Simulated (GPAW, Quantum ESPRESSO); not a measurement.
# O K-edge XANES of KClO3 (R3m), part 3 of 6

Aim: the O K edge of KClO3 (R3m) by two routes, a Lanczos recursion (XSpectra) and a sum over empty bands (GPAW), to see which features are robust.

Quantum ESPRESSO 7.5 and GPAW 26.7.0; core-hole supercells, plane-wave PAW LDA.

So far. Step 2 (The field without a hole (Quantum ESPRESSO)): The mesh shows a gap of 5.08 eV, so the hole is first treated in a charged cell, without the excited electron. Step 3 (Spectrum without a core hole, O atom 3 (Quantum …): Main maxima below 24 eV (height): 1.6 eV (2.79), 3.7 eV (1.03), 5.1 eV (1.37), 7.5 eV (0.87), 9.8 eV (1.17) and 21.1 eV (0.90). A K edge sees empty p states on the absorber.

### 8. Spectrum with FCH, O atom 3 (Quantum ESPRESSO)

Level of this step: X-ray absorption near-edge structure, plane-wave PAW LDA, one-electron final states by a Lanczos continued fraction (Quantum ESPRESSO).

The Lanczos recursion gives the spectrum without computing empty bands; each polarisation needs a run of its own on the full k mesh. xe0 is set between filled and empty states, and states below it are cut. The file of filecore holds the core orbital, taken from the hole-free data set.

Input file xspectra.in:

```
&input_xspectra
   calculation='xanes_dipole', edge='K'
   prefix='x', outdir='tmp', xiabs=3, xe0=3.2782
   xonly_plot=.false., x_save_file='xanes.sav'
   xniter=3000, xcheck_conv=20, xerror=0.005
   xcoordcrys=.false., xepsilon(1)=1, xepsilon(2)=0, xepsilon(3)=0
/
&plot
   xnepoint=413, xemin=-10, xemax=45, terminator=.true., cut_occ_states=.true.
   xgamma=0.4
/
&pseudos
   filecore='../O.wfc'
/
&cut_occ
   cut_desmooth=0.1, cut_stepl=0.05, cut_stepu=0.05, cut_ierror=1e-5
/
4 4 4 0 0 0
```

xspectra_1.in, as its differences from xspectra.in of step 8:

```diff
@@ -5,3 +5,3 @@
    xniter=3000, xcheck_conv=20, xerror=0.005
-   xcoordcrys=.false., xepsilon(1)=1, xepsilon(2)=0, xepsilon(3)=0
+   xcoordcrys=.false., xepsilon(1)=0, xepsilon(2)=1, xepsilon(3)=0
 /
```

xspectra_2.in, as its differences from xspectra_1.in of step 8:

```diff
@@ -5,3 +5,3 @@
    xniter=3000, xcheck_conv=20, xerror=0.005
-   xcoordcrys=.false., xepsilon(1)=0, xepsilon(2)=1, xepsilon(3)=0
+   xcoordcrys=.false., xepsilon(1)=0, xepsilon(2)=0, xepsilon(3)=1
 /
```

Command:

```sh
$ OMP_NUM_THREADS=1 mpirun --oversubscribe --bind-to none -np 8 xspectra.x -nk 8 -in xspectra.in > xspectra.out
```

Log:

```text
     [... banner and references ...]
Reading input_file

     calculation: xanes_dipole

     xepsilon  [cartesian coordinates]:   1.000000   0.000000   0.000000

     xonly_plot: FALSE
        => complete calculation: Lanczos + spectrum plot

     filecore (core-wavefunction file): ../O.wfc

     main plot parameters:
        cut_occ_states: TRUE
        gamma_mode:  constant
        -> using xgamma [eV]:  0.40
        xemin [eV]: -10.00
        xemax [eV]:  45.00
        xnepoint:  413
        xe0 [eV]:   3.278200 (energy zero read in input file)

     WARNING: variable ef_r is obsolete

                      Reading SCF save directory: x.save

     tmp/x.save/

     Exchange-correlation= PZ
                           (   1   1   0   0   0   0   0)

     G-vector sticks info

                           Getting the Fermi energy

     From SCF save directory:
        ehomo [eV]:    2.0383 (highest occupied level)
        elumo [eV]:    4.5182 (lowest occupied level)
        ef    [eV]:    2.0383

     -> ef (in eV) will be written in x_save_file

                           Energy zero of the spectrum

     -> ef will NOT be used as energy zero of the spectrum
       (because xe0 read in input file)

     G-vector sticks info

     bravais-lattice index     =            0
     lattice parameter (alat)  =      13.9426  a.u.
     unit-cell volume          =    2406.4524 (a.u.)^3
     number of atoms/cell      =           20
     number of atomic types    =            4
     number of electrons       =       136.00
     number of Kohn-Sham states=           72
     kinetic-energy cutoff     =      50.0000  Ry
     charge density cutoff     =     360.0000  Ry
     Exchange-correlation= PZ
                           (   1   1   0   0   0   0   0)

     celldm(1)=  13.942567  celldm(2)=   0.000000  celldm(3)=   0.000000
     celldm(4)=   0.000000  celldm(5)=   0.000000  celldm(6)=   0.000000

     crystal axes: (cart. coord. in units of alat)
               a(1) = (  -0.789367  -0.455741   0.411340 )
               a(2) = (   0.789367  -0.455741   0.411340 )
               a(3) = (   0.000000   0.911482   0.411340 )

     reciprocal axes: (cart. coord. in units 2 pi/alat)
               b(1) = ( -0.633419 -0.365705  0.810360 )
               b(2) = (  0.633419 -0.365705  0.810360 )
               b(3) = (  0.000000  0.731410  0.810360 )

     ../pp/K.lda-spn-kjpaw.UPF
     Pseudo is Projector augmented-wave + core cor, Zval =  9.0
     Shape of augmentation charge: PSQ
     Using radial grid of 1165 points,  6 beta functions with:
                l(1) =   0
                l(2) =   0
                l(3) =   1
                l(4) =   1
                l(5) =   2
[...]
Q(r) pseudized with 0 coefficients

     PseudoPot. #2 for Cl:     Pseudo is Projector augmented-wave + core cor, Zval =  7.0

     ../pp/O.lda-n-kjpaw-1sch.UPF
     Pseudo is Projector augmented-wave + core cor, Zval =  7.0
     Shape of augmentation charge: PSQ
     Using radial grid of 1095 points,  4 beta functions with:
[...]
Q(r) pseudized with 0 coefficients

     ../pp/O.lda-n-kjpaw.UPF
     Pseudo is Projector augmented-wave + core cor, Zval =  6.0
     Shape of augmentation charge: PSQ
     Using radial grid of 1095 points,  4 beta functions with:
[...]
l(2) =   0
                l(3) =   1
                l(4) =   1
     Q(r) pseudized with 0 coefficients

     atomic species   valence    mass     pseudopotential
     K                 9.00     1.00000     K ( 1.00)
     Cl                7.00     1.00000     Cl( 1.00)
     O0                7.00     1.00000     O ( 1.00)
     O                 6.00     1.00000     O ( 1.00)

      2 Sym. Ops. (no inversion) found

   Cartesian axes

     site n.     atom                  positions (alat units)
         1        K      tau(   1) = (   0.0000000  -0.0000000   1.2111451  )
         2        K      tau(   2) = (   0.0000000   0.4557410   0.7998051  )
[...]
k(    3) = (   0.0000000   0.3657048   0.4051798), wk =   0.0312500
        k(    4) = (   0.0000000   0.5485572   0.6077697), wk =   0.0312500
        k(    5) = (   0.1583548  -0.0914262   0.2025899), wk =   0.0312500
[...]
k(   62) = (   0.0000000  -0.3657048   1.4181292), wk =   0.0312500
        k(   63) = (   0.0000000  -0.1828524   1.6207191), wk =   0.0312500
        k(   64) = (   0.0000000  -0.0000000   1.8233090), wk =   0.0312500

     Dense  grid:   277547 G-vectors     FFT dimensions: (  90,  90,  90)

     Smooth grid:   114991 G-vectors     FFT dimensions: (  64,  64,  64)

     The potential is recalculated from file :
     tmp/x.save/charge-density

     Starting wfcs are   96 atomic wfcs
     Checking if some PAW data can be deallocated...

               Reading core wavefunction file for the absorbing atom

     ../O.wfc successfully read

                              Attributing the PAW radii
                     for the absorbing atom [units: Bohr radius]

        PAW proj 1: r_paw(l= 0)= 1.95  (1.5*r_cut)
        PAW proj 2: r_paw(l= 0)= 1.95  (1.5*r_cut)
        PAW proj 3: r_paw(l= 1)= 2.03  (1.5*r_cut)
        PAW proj 4: r_paw(l= 1)= 2.03  (1.5*r_cut)

        NB: The calculation will not necessary use all these r_paw values.
            - For a edge in the electric-dipole approximation,
              only the r_paw(l=1) values are used.
            - For a K edge in the electric-quadrupole approximation,
              only the r_paw(l=2) values are used.

            - For a L2 or L3 edge in the electric-quadrupole approximation,

              all projectors (s, p and d) are used.

                          Starting XANES calculation
                     in the electric dipole approximation

     Method of calculation based on the Lanczos recursion algorithm
        - STEP 1: Construction of a kpoint-dependent Lanczos basis,
          in which the Hamiltonian is tridiagonal (each 'iter'
          corresponds to the calculation of one more Lanczos vector)
        - STEP 2: Calculation of the cross-section as a continued fraction
          averaged over the k-points.

     ... Begin STEP 1 ...

        Radial transition matrix element(s) used in the calculation of the
        initial vector of the Lanczos basis (|tilde{phi}_abs> normalized)
        | For PAW proj. (l=1) #1: radial matrix element =   0.161351071
        | For PAW proj. (l=1) #2: radial matrix element =   0.207521030

NB: the     8 k-point are not all listed below because npool=  8
        |-------------------------------------------------------------
        ! k-point #     1:  ( 0.0000,  0.0000,  0.0000),  0.0312,   1
        |-------------------------------------------------------------
 okvan= T
        |   Norm of the initial Lanczos vector: 0.11107180E+00
        |   Estimated error at iter     20:   1.00255572
        |   Estimated error at iter     40:   0.40111311
        |   Estimated error at iter     60:   0.14633122
        |   Estimated error at iter     80:   0.29434158
        |   Estimated error at iter    100:   0.07458766
[...]
!   => CONVERGED at iter    400 with error=  0.00381814
        |-------------------------------------------------------------
        ! k-point #     2:  ( 0.0000,  0.1829,  0.2026),  0.0312,   1
        |-------------------------------------------------------------
 okvan= T
        |   Norm of the initial Lanczos vector: 0.11107443E+00
[...]
!   => CONVERGED at iter    460 with error=  0.00326140
        |-------------------------------------------------------------
     [... 5 further k-points ...]
        ! k-point #     8:  ( 0.1584,  0.4571,  0.8104),  0.0312,   1
        |-------------------------------------------------------------
 okvan= T
        |   Norm of the initial Lanczos vector: 0.11106710E+00
[...]
|   Estimated error at iter    400:   0.00696683
        |   Estimated error at iter    420:   0.00788469
        |   Estimated error at iter    440:   0.00651227
        !   => CONVERGED at iter    460 with error=  0.00183948

     Results of STEP 1 successfully written in x_save_file
     x_save_file name:
     ->  xanes.sav
     x_save_file version:  2

     ... End STEP 1 ...

     ... Begin STEP 2 ...

     The spectrum is calculated using the following parameters:
        xe0 [eV]:    3.2782
        the occupied states are elimintate from the spectrum
        xemin [eV]: -10.00
        xemax [eV]:  45.00
        xnepoint:  413
        constant broadening parameter [eV]:    0.400
        Core level energy [eV]:  -543.1
         (from electron binding energy of neutral atoms in X-ray data booklet)

     Cross-section successfully written in xanes.dat

     ... End STEP 2 ...

                                END JOB XSpectra
```

The job ended after 3 min (8 MPI ranks of Arm Neoverse V2, shared host; peak memory 0.27 GiB).

The O K spectrum, O atom 3, full core hole (charged cell) (energy from the lowest empty level; intensity scaled to a mean of 1 over the first 20 eV; the points at xe0, where the cut of filled states can leave a spike, are interpolated; polarised curves are means over the symmetry-equivalent atoms):

```tsv
E (eV)	isotropic	ε ⊥ c	ε ∥ c
-2.0	0.23	0.28	0.14
-1.5	0.41	0.49	0.23
-1.0	0.73	0.89	0.41
-0.5	1.86	2.28	1.02
0.0	4.84	5.95	2.63
0.5	2.72	3.40	1.37
1.0	2.45	3.15	1.07
1.5	2.19	2.29	1.99
2.0	1.06	1.08	1.01
2.5	0.58	0.61	0.52
3.0	0.64	0.65	0.61
3.5	0.71	0.74	0.66
4.0	0.67	0.68	0.66
4.5	0.77	0.70	0.89
5.0	0.67	0.65	0.72
5.5	0.68	0.74	0.57
6.0	0.96	1.11	0.66
6.5	1.02	1.21	0.65
7.0	1.19	1.39	0.79
7.5	1.06	1.14	0.92
8.0	0.80	0.84	0.71
8.5	0.87	0.90	0.80
9.0	1.15	1.11	1.21
9.5	1.13	1.01	1.37
10.0	0.93	0.85	1.09
10.5	0.94	0.92	0.96
11.0	1.13	1.11	1.18
11.5	1.05	0.91	1.31
12.0	0.93	0.76	1.28
12.5	0.79	0.62	1.14
13.0	0.79	0.62	1.13
13.5	0.75	0.64	0.97
14.0	0.60	0.58	0.64
14.5	0.52	0.55	0.47
15.0	0.55	0.61	0.43
15.5	0.61	0.69	0.45
16.0	0.63	0.73	0.44
16.5	0.69	0.80	0.47
17.0	0.68	0.78	0.50
17.5	0.73	0.82	0.56
18.0	0.86	0.90	0.78
18.5	0.84	0.82	0.89
19.0	0.89	0.84	1.00
19.5	1.04	0.97	1.19
20.0	1.09	1.04	1.18
20.5	0.93	0.93	0.92
21.0	0.85	0.86	0.82
21.5	0.84	0.86	0.79
22.0	0.85	0.86	0.82
22.5	0.85	0.85	0.85
23.0	0.92	0.93	0.92
23.5	0.91	0.88	0.97
24.0	0.77	0.74	0.85
24.5	0.67	0.66	0.69
25.0	0.63	0.66	0.58
25.5	0.58	0.59	0.54
26.0	0.53	0.54	0.50
26.5	0.53	0.55	0.49
27.0	0.54	0.57	0.49
27.5	0.56	0.59	0.48
28.0	0.55	0.58	0.49
28.5	0.54	0.55	0.50
29.0	0.57	0.59	0.54
29.5	0.63	0.64	0.61
30.0	0.64	0.64	0.64
30.5	0.62	0.62	0.61
31.0	0.62	0.63	0.59
31.5	0.61	0.62	0.58
32.0	0.56	0.56	0.56
```

Main maxima below 24 eV (height): 0.1 eV (4.87), 1.0 eV (2.46), 7.2 eV (1.20), 9.2 eV (1.20), 11.1 eV (1.14) and 19.9 eV (1.11). 

The hole costs E(hole) − E(ground) = 531.30 eV, and the lowest empty level of the hole cell lies at 4.52 eV, which puts the zero at 535.82 eV. One term is added: -8.83 eV, since the hole is spin-paired here and a spin-polarised one costs that much less in the free atom (computed apart). The photon energy is then 526.99 eV. The functional and the charged cell's background leave an error in such absolute values: in the free atom LDA prices this hole 4.1 eV below PBE (computed apart), and PBE is itself good to a few eV.

### 9. Another broadening

The final state's lifetime shortens with energy, so measured features broaden above the edge; the saved Lanczos coefficients are redrawn with a width that grows.

Input file xspectra_plot.in:

```
&input_xspectra
   calculation='xanes_dipole', edge='K'
   prefix='x', outdir='tmp', xiabs=3, xe0=3.2782
   xonly_plot=.true., x_save_file='xanes.sav'
   xniter=3000, xcheck_conv=20, xerror=0.005
   xcoordcrys=.false., xepsilon(1)=1, xepsilon(2)=0, xepsilon(3)=0
/
&plot
   xnepoint=413, xemin=-10, xemax=45, terminator=.true., cut_occ_states=.true.
   gamma_mode='variable', gamma_energy(1)=4, gamma_energy(2)=25, gamma_value(1)=0.3, gamma_value(2)=2.5
/
&pseudos
   filecore='../O.wfc'
/
&cut_occ
   cut_desmooth=0.1, cut_stepl=0.05, cut_stepu=0.05, cut_ierror=1e-5
/
4 4 4 0 0 0
```

Command:

```sh
$ OMP_NUM_THREADS=1 xspectra.x -in xspectra_plot.in > xspectra_plot.out
```

Log:

```text
     [... banner and references ...]
Reading input_file
     -------------------------------------------------------------------------

     calculation: xanes_dipole

     xonly_plot: TRUE
        => only the spectrum plot

     main plot parameters:
        cut_occ_states: TRUE
        gamma_mode:  variable
        -> first, constant up to point ( 4.00, 0.30) [eV]
        -> then, linear up to point (25.00, 2.50) [eV]
        -> finally, constant up to xemax
        xemin [eV]: -10.00
        xemax [eV]:  45.00
        xnepoint:  413
[...]
xemin [eV]: -10.00
        xemax [eV]:  45.00
        xnepoint:  413
        energy-dependent broadening parameter:
         -> first, constant up to point ( 4.00, 0.30) [eV]
         -> then, linear up to point (25.00, 2.50) [eV]
         -> finally, constant up to xemax
        Core level energy [eV]:  -543.1
         (from electron binding energy of neutral atoms in X-ray data booklet)

     Cross-section successfully written in xanes.dat

     -------------------------------------------------------------------------
                                END JOB XSpectra
     -------------------------------------------------------------------------
[key lines of the parts left out:]
Fermi level [eV]:   2.0383
```

The job ended after 3.4 s (1 MPI rank; peak memory 0.05 GiB).

With a Lorentzian half width 0.3 eV up to 4 eV, rising linearly to 2.5 eV at 25 eV (counted from xe0, 1.2 eV below the zero used here), the maxima are 0.1 eV (6.21), 1.0 eV (2.68), 1.4 eV (2.47), 7.0 eV (1.06) and 19.7 eV (0.83).

### 10. Supercell with XCH, O atom 3 (Quantum ESPRESSO)

The holes are 7.4 Å apart. The excited electron is kept in the cell, where it fills the lowest empty states and screens the hole.

Changed against the first core-hole run: core hole to XCH.

Input file scf.in:

```
&control
   calculation='scf', prefix='x', pseudo_dir='../pp', outdir='tmp', tprnfor=.true.
/
&system
   ibrav=0, nat=20, ntyp=4, nbnd=85
   ecutwfc=50, ecutrho=360
   occupations='smearing', smearing='gaussian', degauss=0.003
/
&electrons
   conv_thr=2.0e-07, electron_maxstep=120
   mixing_beta=0.5
/
ATOMIC_SPECIES
K 1.0 K.lda-spn-kjpaw.UPF
Cl 1.0 Cl.lda-nl-kjpaw.UPF
O0 1.0 O.lda-n-kjpaw-1sch.UPF
O 1.0 O.lda-n-kjpaw.UPF
CELL_PARAMETERS angstrom
  -5.82401640 -3.36249744 3.03490340
  5.82401640 -3.36249744 3.03490340
  0.00000000 6.72499487 3.03490340
ATOMIC_POSITIONS crystal
K    0.98146300 0.98146300 0.98146300
K    0.48146300 0.48146300 0.98146300
K    0.48146300 0.98146300 0.48146300
K    0.98146300 0.48146300 0.48146300
Cl   0.48913600 0.48913600 0.48913600
Cl   0.98913600 0.98913600 0.48913600
Cl   0.98913600 0.48913600 0.98913600
Cl   0.48913600 0.98913600 0.98913600
O0   0.62080650 0.62080650 0.41275200
O    0.12080650 0.12080650 0.41275200
O    0.12080650 0.62080650 0.91275200
O    0.62080650 0.12080650 0.91275200
O    0.62080650 0.41275200 0.62080650
O    0.12080650 0.91275200 0.62080650
O    0.12080650 0.41275200 0.12080650
O    0.62080650 0.91275200 0.12080650
O    0.41275200 0.62080650 0.62080650
O    0.91275200 0.12080650 0.62080650
O    0.91275200 0.62080650 0.12080650
O    0.41275200 0.12080650 0.12080650
K_POINTS automatic
3 3 3 0 0 0
```

Command:

```sh
$ OMP_NUM_THREADS=1 mpirun --oversubscribe --bind-to none -np 8 pw.x -nk 4 -in scf.in > scf.out
```

Log:

```text
     [... banner and references ...]
[banner, memory and clock lines left out]
using ibrav=0 with symmetry is DISCOURAGED, use correct ibrav instead

     bravais-lattice index     =            0
     lattice parameter (alat)  =      13.9426  a.u.
     unit-cell volume          =    2406.4524 (a.u.)^3
     number of atoms/cell      =           20
     number of atomic types    =            4
     number of electrons       =       137.00
     number of Kohn-Sham states=           85
     kinetic-energy cutoff     =      50.0000  Ry
     charge density cutoff     =     360.0000  Ry
     scf convergence threshold =      2.0E-07
     mixing beta               =       0.5000
     number of iterations used =            8  plain     mixing
     Exchange-correlation= SLA  PZ   NOGX NOGC
                           (   1   1   0   0   0   0   0)

     celldm(1)=  13.942567  celldm(2)=   0.000000  celldm(3)=   0.000000
     celldm(4)=   0.000000  celldm(5)=   0.000000  celldm(6)=   0.000000

     crystal axes: (cart. coord. in units of alat)
               a(1) = (  -0.789367  -0.455741   0.411340 )
               a(2) = (   0.789367  -0.455741   0.411340 )
               a(3) = (   0.000000   0.911482   0.411340 )

     reciprocal axes: (cart. coord. in units 2 pi/alat)
               b(1) = ( -0.633419 -0.365705  0.810360 )
               b(2) = (  0.633419 -0.365705  0.810360 )
               b(3) = (  0.000000  0.731410  0.810360 )

     ../pp/K.lda-spn-kjpaw.UPF
     Pseudo is Projector augmented-wave + core cor, Zval =  9.0
     Shape of augmentation charge: PSQ
     Using radial grid of 1165 points,  6 beta functions with:
                l(1) =   0
[...]
Davidson diagonalization with overlap
     ethr =  3.19E-10,  avg # of iterations =  2.2

     End of self-consistent calculation

          k = 0.0000 0.0000 0.0000 ( 14389 PWs)   bands (ev):

   -25.5535 -25.4838 -25.4789 -25.3764 -23.0605 -22.0748 -22.0531 -21.9432
   -18.9253 -16.9156 -16.9143 -16.9123 -16.8697 -16.8572 -16.8026 -16.7525
    -9.9259  -9.3275  -9.2956  -9.2261  -9.2216  -9.2020  -9.1924  -9.1752
[...]
1.4362   1.5008   1.6860   1.7500   6.6245   7.1160   7.1176   7.3378
     7.3522   7.3798   7.4086   8.0883   8.4773   8.5739   8.7242   8.7725
     8.8740   9.4112   9.6773   9.7928   9.9943

     [... bands of 9 further k-points ...]

     the Fermi energy is     6.7050 ev

!    total energy              =   -1244.30908231 Ry
     total all-electron energy =    -10241.534898 Ry
     estimated scf accuracy    <       0.00000004 Ry
     smearing contrib. (-TS)   =      -0.00089284 Ry
     internal energy E=F+TS    =   -1244.30818947 Ry

     The total energy is F=E-TS. E is the sum of the following terms:
     one-electron contribution =    -362.66669519 Ry
     hartree contribution      =     244.63610968 Ry
     xc contribution           =    -161.87357711 Ry
     ewald contribution        =    -467.56785373 Ry
     one-center paw contrib.   =    -496.83617312 Ry

     convergence has been achieved in  12 iterations

     Forces acting on atoms (cartesian axes, Ry/au):

     atom    1 type  1   force =     0.00000000    0.00065717    0.00767885
     atom    2 type  1   force =     0.00000000   -0.00606360   -0.00169801
     atom    3 type  1   force =     0.00808194   -0.00043753    0.00759503
[...]
atom   19 type  4   force =     0.00428795    0.00388663    0.00308310
     atom   20 type  4   force =     0.00235834    0.00038335    0.00453846

     Total force =     0.832043     Total SCF correction =     0.000443

     XML data file, charge density, pseudopotentials, collected wavefunctions
```

Wall time 57 s (8 MPI ranks); peak memory 0.3 GiB; 7.6 min of CPU time.

Energy with the hole: -139343.181 eV, cores included.

### 11. Excitation energy, O atom 3 (Quantum ESPRESSO)

With the excited electron kept in the cell the system stays neutral, and the energy difference is an excitation energy by itself. In a small cell that electron takes up a good share of the lowest empty band, or all of one, which shifts the value from the true onset.

The total-energy difference is 537.04 eV. With the free-atom term of -8.83 eV for this edge, the photon energy is 528.21 eV.

(Continued in part 4 of 6.)

[Banner, clock and machine lines of the logs are left out without a mark of their own.]

[Logs are printed without paths, hosts, clocks, repeated set-up lines and the standing remarks that a program may print on its own settings, such as how far it seeks lower states.]

[Hosts, paths, dates, database ids (printed as entryN), source tags and the programs' standing remarks are cut or masked in the printed files.]

[Lists of maxima count a maximum above −3 eV only where it reaches 4 % of the highest in the window and stands out from its surroundings by 2 % of it (1.5 % where it reaches 55 %); shoulders and weaker maxima are passed over, and of the rest the first, up to two pre-edge ones and the few strongest are named.]
